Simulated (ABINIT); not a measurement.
# A GW chain in ABINIT: Diamond (Fd-3m, 2 atoms a cell), part 3 of 3

How does a plane-wave GW calculation on Diamond (Fd-3m, 2 atoms a cell) run from the first input to the gap?

ABINIT 10.8.3; LDA and many-body steps on it, plane waves. Known limits of the many-body steps: not at the basis limit.

So far. Step 4 (Empty states on the mesh, 8×8×8 mesh, 74 bands): On this mesh the gap is 4.142 eV. Step 5 (Screening, 8×8×8 mesh, 66 bands, screening to 244.9 eV): Local fields lower ε∞ by 7 %.

## 6. Self-energy, 8×8×8 mesh, 66 bands, screening to 244.9 eV

The self-energy is evaluated for the states that the input lists, and the levels follow from it, in one-shot runs by the linearised quasiparticle equation.

This step: G0W0 on LDA, plane waves, norm-conserving pseudopotentials.

Input file run.abi:

```
acell 3*1.0 Angstrom
rprim 
  -0.000000000000 1.783370000000 1.783370000000
  1.783370000000 -0.000000000000 1.783370000000
  1.783370000000 1.783370000000 0.000000000000
ntypat 1
znucl 6
natom 2
typat 1 1
xred 
  0.000000000000 0.000000000000 -0.000000000000
  0.250000000000 0.250000000000 0.250000000000
pp_dirpath "pseudos"
pseudos "C.upf"
ecut 37
ngkpt 8 8 8
nshiftk 1
shiftk 0 0 0
kptopt 1
chksymbreak 0
istwfk *1
occopt 1
irdwfk 1
optdriver 4
nband 66
gwcalctyp 0
ecutsigx 37
symsigma 1
nkptgw 29
kptgw 
  0.0000000000 0.0000000000 0.0000000000
  0.1250000000 0.0000000000 0.0000000000
  0.2500000000 0.0000000000 0.0000000000
  0.3750000000 0.0000000000 0.0000000000
  0.5000000000 0.0000000000 0.0000000000
  0.1250000000 0.1250000000 0.0000000000
  0.2500000000 0.1250000000 0.0000000000
  0.3750000000 0.1250000000 0.0000000000
  0.5000000000 0.1250000000 0.0000000000
  -0.3750000000 0.1250000000 0.0000000000
  -0.2500000000 0.1250000000 0.0000000000
  -0.1250000000 0.1250000000 0.0000000000
  0.2500000000 0.2500000000 0.0000000000
  0.3750000000 0.2500000000 0.0000000000
  0.5000000000 0.2500000000 0.0000000000
  -0.3750000000 0.2500000000 0.0000000000
  -0.2500000000 0.2500000000 0.0000000000
  0.3750000000 0.3750000000 0.0000000000
  0.5000000000 0.3750000000 0.0000000000
  -0.3750000000 0.3750000000 0.0000000000
  0.5000000000 0.5000000000 0.0000000000
  0.3750000000 0.2500000000 0.1250000000
  0.5000000000 0.2500000000 0.1250000000
  -0.3750000000 0.2500000000 0.1250000000
  0.5000000000 0.3750000000 0.1250000000
  -0.3750000000 0.3750000000 0.1250000000
  -0.2500000000 0.3750000000 0.1250000000
  -0.3750000000 0.5000000000 0.1250000000
  -0.2500000000 0.5000000000 0.2500000000
bdgw 
  1 8
  1 8
  1 8
  1 8
  1 8
  1 8
  1 8
  1 8
  1 8
  1 8
  1 8
  1 8
  1 8
  1 8
  1 8
  1 8
  1 8
  1 8
  1 8
  1 8
  1 8
  1 8
  1 8
  1 8
  1 8
  1 8
  1 8
  1 8
  1 8
ecuteps 9
irdscr 1
ppmodel 1
indata_prefix "in"
outdata_prefix "out"
tmpdata_prefix "tmp"
```

On the command line:

```console
$ OMP_NUM_THREADS=1 mpirun -n 8 abinit run.abi > log
```

Numbers of over 12 decimals in the logs are rounded to 6 here.

Log:

```text
.Version 10.8.3 of ABINIT. v10.8.2 released Aug 2026.

 Symmetries : space group Fd -3 m (#227); Bravais cF (face-center cubic)
[... echo of the input left out ...]
== DATASET  1 ==================================================================
-   mpi_nproc: 8, omp_nthreads: 1 (-1 if OMP is not activated)

--- !DatasetInfo
iteration_state: {dtset: 1, }
dimensions: {natom: 2, nkpt: 29, mband: 66, nsppol: 1, nspinor: 1, nspden: 1, mpw: 869, }
cutoff_energies: {ecut:  37.0, pawecutdg:  -1.0, }
electrons: {nelect:   8.00000000E+00, charge:   0.00000000E+00, occopt:   1.00000000E+00, tsmear:   1.00000000E-02, }

 SIGMA: Calculation of the GW corrections

 Based on a program developped by R.W. Godby, V. Olevano, G. Onida, and L. Reining.
 Incorporated in ABINIT by V. Olevano, G.-M. Rignanese, and M. Torrent.
.Using double precision arithmetic ; gwpc =  8

[... cell and pseudopotentials left out ...]
--------------------------------------------------------------------------------

 ==== K-mesh for the wavefunctions ====
 Number of points in the irreducible wedge :    29
[... list of points left out ...]
 Together with 48 symmetry operations and time-reversal symmetry
 yields   512 points in the full Brillouin Zone.

 ==== Q-mesh for screening function ====
 Number of points in the irreducible wedge :    29
[... list of points left out ...]
 Together with 48 symmetry operations and time-reversal symmetry
 yields   512 points in the full Brillouin Zone.

 vcoul_init : cutoff-mode = AUXILIARY_FUNCTION
 q-points for optical limit:   1
     1)      0.000010    0.000020    0.000030
 setmesh: FFT mesh size selected  =    32x   32x   32
          total number of points  =        32768

 Number of electrons calculated from density =    8.0000; Expected =    8.0000
 average of density, n =  0.104505
 r_s =    1.3170
 omega_plasma =   31.1835 [eV]

 === KS Band Gaps ===
  >>>> For spin  1
   Minimum direct gap =   5.5609 [eV], located at k-point      :   0.0000  0.0000  0.0000
   Fundamental gap    =   4.1423 [eV], Top of valence bands at :   0.0000  0.0000  0.0000
                                       Bottom of conduction at :   0.3750  0.3750  0.0000
 SIGMA fundamental parameters:
 PLASMON POLE MODEL  1
 number of plane-waves for SigmaX                  869
 number of plane-waves for SigmaC and W            113
 number of plane-waves for wavefunctions           869
 number of bands                                    66
 number of independent spin polarizations            1
 number of spinorial components                      1
 number of k-points in IBZ                          29
 number of q-points in IBZ                          29
 number of symmetry operations                      48
 number of k-points in BZ                          512
 number of q-points in BZ                          512
 number of frequencies for dSigma/dE                 9
 frequency step for dSigma/dE [eV]                0.25
 number of omega for Sigma on real axis              0
 max omega for Sigma on real axis  [eV]           0.00
 zcut for avoiding poles [eV]                     0.10

 EPSILON^-1 parameters (SCR file):
 dimension of the eps^-1 matrix on file            113
 dimension of the eps^-1 matrix used               113
 number of plane-waves for wavefunctions           869
 number of bands                                    66
 number of q-points in IBZ                          29
 number of frequencies                               2
 number of real frequencies                          1
 number of imag frequencies                          1

 matrix elements of self-energy operator (all in [eV])

 Perturbative Calculation

--- !SelfEnergy_ee
iteration_state: {dtset: 1, }
kpoint     : [   0.000,    0.000,    0.000, ]
spin       : 1
KS_gap     :    5.561
QP_gap     :    7.393
Delta_QP_KS:    1.832
data: !SigmaeeData |
     Band     E0 <VxcDFT>   SigX SigC(E0)      Z dSigC/dE  Sig(E)    E-E0       E
        1 -11.313 -14.862 -25.585   8.545   0.709  -0.410 -16.407  -1.545 -12.858
        2  10.035 -16.824 -19.247   1.476   0.830  -0.204 -17.610  -0.787   9.249
        3  10.035 -16.824 -19.247   1.476   0.830  -0.204 -17.610  -0.787   9.249
        4  10.035 -16.824 -19.247   1.476   0.830  -0.204 -17.610  -0.787   9.249
        5  15.596 -15.621  -9.555  -4.808   0.832  -0.202 -14.575   1.045  16.641
        6  15.596 -15.621  -9.555  -4.808   0.832  -0.202 -14.575   1.045  16.641
        7  15.596 -15.621  -9.555  -4.808   0.832  -0.202 -14.575   1.045  16.641
        8  23.553 -16.316  -7.982  -7.538   0.790  -0.266 -15.687   0.629  24.181

--- !SelfEnergy_ee
iteration_state: {dtset: 1, }
kpoint     : [   0.125,    0.000,    0.000, ]
spin       : 1
KS_gap     :    7.070
QP_gap     :    8.943
Delta_QP_KS:    1.873
data: !SigmaeeData |
     Band     E0 <VxcDFT>   SigX SigC(E0)      Z dSigC/dE  Sig(E)    E-E0       E
        1 -10.881 -14.890 -25.473   8.411   0.716  -0.397 -16.444  -1.555 -12.436
        2   7.641 -16.301 -19.535   2.115   0.825  -0.212 -17.225  -0.924   6.717
[...]
--- !SelfEnergy_ee
iteration_state: {dtset: 1, }
kpoint     : [   0.250,    0.000,    0.000, ]
spin       : 1
KS_gap     :    9.501
QP_gap     :   11.515
Delta_QP_KS:    2.014
data: !SigmaeeData |
     Band     E0 <VxcDFT>   SigX SigC(E0)      Z dSigC/dE  Sig(E)    E-E0       E
[...]
--- !SelfEnergy_ee
iteration_state: {dtset: 1, }
kpoint     : [   0.375,    0.000,    0.000, ]
spin       : 1
KS_gap     :   10.883
QP_gap     :   12.982
Delta_QP_KS:    2.100
data: !SigmaeeData |
     Band     E0 <VxcDFT>   SigX SigC(E0)      Z dSigC/dE  Sig(E)    E-E0       E
[...]
--- !SelfEnergy_ee
iteration_state: {dtset: 1, }
kpoint     : [   0.500,    0.000,    0.000, ]
spin       : 1
KS_gap     :   11.232
QP_gap     :   13.351
Delta_QP_KS:    2.119
data: !SigmaeeData |
     Band     E0 <VxcDFT>   SigX SigC(E0)      Z dSigC/dE  Sig(E)    E-E0       E
[...]
--- !SelfEnergy_ee
iteration_state: {dtset: 1, }
kpoint     : [   0.125,    0.125,    0.000, ]
spin       : 1
KS_gap     :    6.444
QP_gap     :    8.349
Delta_QP_KS:    1.905
data: !SigmaeeData |
     Band     E0 <VxcDFT>   SigX SigC(E0)      Z dSigC/dE  Sig(E)    E-E0       E
[...]
--- !SelfEnergy_ee
iteration_state: {dtset: 1, }
kpoint     : [   0.250,    0.125,    0.000, ]
spin       : 1
KS_gap     :    7.827
QP_gap     :    9.728
Delta_QP_KS:    1.901
data: !SigmaeeData |
     Band     E0 <VxcDFT>   SigX SigC(E0)      Z dSigC/dE  Sig(E)    E-E0       E
[...]
--- !SelfEnergy_ee
iteration_state: {dtset: 1, }
kpoint     : [   0.375,    0.125,    0.000, ]
spin       : 1
KS_gap     :   10.164
QP_gap     :   12.178
Delta_QP_KS:    2.013
data: !SigmaeeData |
     Band     E0 <VxcDFT>   SigX SigC(E0)      Z dSigC/dE  Sig(E)    E-E0       E
[...]
--- !SelfEnergy_ee
iteration_state: {dtset: 1, }
kpoint     : [   0.500,    0.125,    0.000, ]
spin       : 1
KS_gap     :   11.131
QP_gap     :   13.112
Delta_QP_KS:    1.981
data: !SigmaeeData |
     Band     E0 <VxcDFT>   SigX SigC(E0)      Z dSigC/dE  Sig(E)    E-E0       E
[...]
--- !SelfEnergy_ee
[...]
kpoint     : [  -0.375,    0.125,    0.000, ]
spin       : 1
KS_gap     :   11.106
QP_gap     :   13.080
Delta_QP_KS:    1.974
data: !SigmaeeData |
     Band     E0 <VxcDFT>   SigX SigC(E0)      Z dSigC/dE  Sig(E)    E-E0       E
[...]
--- !SelfEnergy_ee
iteration_state: {dtset: 1, }
kpoint     : [   0.500,    0.375,    0.125, ]
spin       : 1
KS_gap     :   12.283
QP_gap     :   14.219
Delta_QP_KS:    1.936
data: !SigmaeeData |
     Band     E0 <VxcDFT>   SigX SigC(E0)      Z dSigC/dE  Sig(E)    E-E0       E
[...]
--- !SelfEnergy_ee
iteration_state: {dtset: 1, }
kpoint     : [  -0.375,    0.375,    0.125, ]
spin       : 1
KS_gap     :   13.873
QP_gap     :   15.874
Delta_QP_KS:    2.001
data: !SigmaeeData |
     Band     E0 <VxcDFT>   SigX SigC(E0)      Z dSigC/dE  Sig(E)    E-E0       E
[...]
--- !SelfEnergy_ee
iteration_state: {dtset: 1, }
kpoint     : [  -0.250,    0.375,    0.125, ]
spin       : 1
KS_gap     :   13.808
QP_gap     :   15.837
Delta_QP_KS:    2.030
data: !SigmaeeData |
     Band     E0 <VxcDFT>   SigX SigC(E0)      Z dSigC/dE  Sig(E)    E-E0       E
[...]
--- !SelfEnergy_ee
iteration_state: {dtset: 1, }
kpoint     : [  -0.375,    0.500,    0.125, ]
spin       : 1
KS_gap     :   14.199
QP_gap     :   16.172
Delta_QP_KS:    1.973
data: !SigmaeeData |
     Band     E0 <VxcDFT>   SigX SigC(E0)      Z dSigC/dE  Sig(E)    E-E0       E
[...]
--- !SelfEnergy_ee
iteration_state: {dtset: 1, }
kpoint     : [  -0.250,    0.500,    0.250, ]
spin       : 1
KS_gap     :   18.876
QP_gap     :   21.130
Delta_QP_KS:    2.254
data: !SigmaeeData |
     Band     E0 <VxcDFT>   SigX SigC(E0)      Z dSigC/dE  Sig(E)    E-E0       E
[...]
4   1.656 -15.014 -20.243   3.775   0.810  -0.235 -16.192  -1.177   0.479
        5  20.532 -14.418  -7.119  -5.999   0.828  -0.207 -13.342   1.076  21.608
        6  20.532 -14.418  -7.119  -5.999   0.828  -0.207 -13.342   1.076  21.608
        7  22.383 -16.184  -7.764  -7.074   0.802  -0.247 -15.104   1.080  23.463
        8  22.383 -16.184  -7.764  -7.074   0.802  -0.247 -15.104   1.080  23.463

 New Fermi energy :        4.430765E-01 Ha ,    1.205673E+01 eV
 New Exchange energy :    -3.191783E+00 Ha ,   -8.685285E+01 eV

 === QP Band Gaps ===
  >>>> For spin  1
   Minimum direct gap =   7.3927 [eV], located at k-point      :   0.0000  0.0000  0.0000
   Fundamental gap    =   5.6161 [eV], Top of valence bands at :   0.0000  0.0000  0.0000
                                       Bottom of conduction at :   0.3750  0.3750  0.0000

== END DATASET(S) ==============================================================
================================================================================

 -outvars: echo values of variables after computation  --------
           etotal      0.0000000000E+00
            nband          66
             nkpt          29
          spgroup         227
 [... the other variables as echoed above ...]

 Calculation completed.
```

It took 9.4 min on 8 MPI ranks of Arm Neoverse N1, shared host; peak memory 2.2 GiB; 75 min of CPU time.

This step gave:

- G0W0 gap on the mesh: 5.616 eV
- starting gap on the mesh: 4.142 eV
- k of the valence top: 0, 0, 0
- k of the conduction bottom: 0.375, 0.375, 0
- Z at the valence top: 0.83
- Z at the conduction bottom: 0.841
- least direct G0W0 gap on the computed points: 7.392 eV

The gap on the mesh goes from 4.14 eV to 5.62 eV, a correction of +1.47 eV. The start differs from the 4.18 eV found before because the two sample other k points.

Limits: finite bands, cutoff and mesh. v1 is the top filled band, c1 the lowest empty one. Levels before and after the correction, in eV, zero at the valence-band top of each column:

```
           conduction bottom  valence top
Kohn-Sham               4.14         0.00
     G0W0               5.62         0.00
```

```
                           level  energy (eV)
Kohn-Sham                Γ v3-v1        0.000
Kohn-Sham                Γ c1-c3        5.561
Kohn-Sham     (0.375 0.375 0) v3       -8.457
Kohn-Sham  (0.375 0.375 0) v2-v1       -5.756
Kohn-Sham     (0.375 0.375 0) c1        4.142
Kohn-Sham     (0.375 0.375 0) c2        6.711
Kohn-Sham     (0.375 0.375 0) c3       14.976
     G0W0                Γ v3-v1        0.000
     G0W0                Γ c1-c3        7.392
     G0W0     (0.375 0.375 0) v3       -9.173
     G0W0  (0.375 0.375 0) v2-v1       -6.073
     G0W0     (0.375 0.375 0) c1        5.616
     G0W0     (0.375 0.375 0) c2        8.246
     G0W0     (0.375 0.375 0) c3       17.148
```

## 7. Where the time went

Times are wall times on 8 MPI ranks of Arm Neoverse N1, shared host, good to a factor of about two.

```
                          step     time  share  memory (GiB)
                  ground state    3.5 s    1 %          0.45
bands along the symmetry lines      3 s    0 %          0.08
      empty states on the mesh    8.1 s    1 %          0.67
                     screening     77 s   12 %           1.1
                   self-energy  9.4 min   86 %           2.2
```

## 8. Results

| Quantity | Value |
| --- | --- |
| LDA gap | 4.14 eV, indirect |
| G0W0 gap on the mesh | 5.62 eV |
| GW settings | 8×8×8 mesh, 66 bands, screening to 244.9 eV, Godby-Needs plasmon pole |
| known limits | not at the basis limit |

What this shows: G0W0 moves the gap on the mesh from 4.14 eV to 5.62 eV (+1.47 eV), with Z of 0.83 and 0.84 at the edges. Local fields lower the RPA ε∞ on this mesh from 5.99 to 5.55. The dearest step here is «self-energy». Against experiment, by G0W0@LDA: the gap of 5.62 eV lies +0.15 eV from the measured 5.47 eV (kind not stated, quoted 2024); the gap of 5.62 eV lies +0.12 eV from the measured 5.5 eV (kind not stated, quoted 2019). The calculation has static nuclei and no excitons; a measured gap holds zero-point and thermal motion, which mostly lowers it. Bands and cutoff are finite, so the gap is not at the basis limit. The miss can reach some tenths of an eV and take either sign; the mesh is an error of its own.

[Paths, hosts, dates, memory and timing lines, banners, echoed tables and standing remarks are left out of the program output.]

[Logs are printed without paths, hosts, clocks, repeated set-up lines and the standing remarks that a program may print on its own settings, such as how far it seeks lower states.]

[Runs of the session that timed out or met a known fault of the program may be left out.]

[Hosts, paths, dates, database ids (printed as entryN), source tags and the programs' standing remarks are cut or masked in the printed files.]

[G0W0 gaps are taken among the corrected bands and points alone; a level outside them can change the order at an edge.]

[Where the unnamed code stands beside ABINIT at settings called matched, ABINIT's density can come from a denser mesh and the files from another edition; pairs whose starting gaps differed by over 0.03 eV were left out, so agreement reads better than it is.]
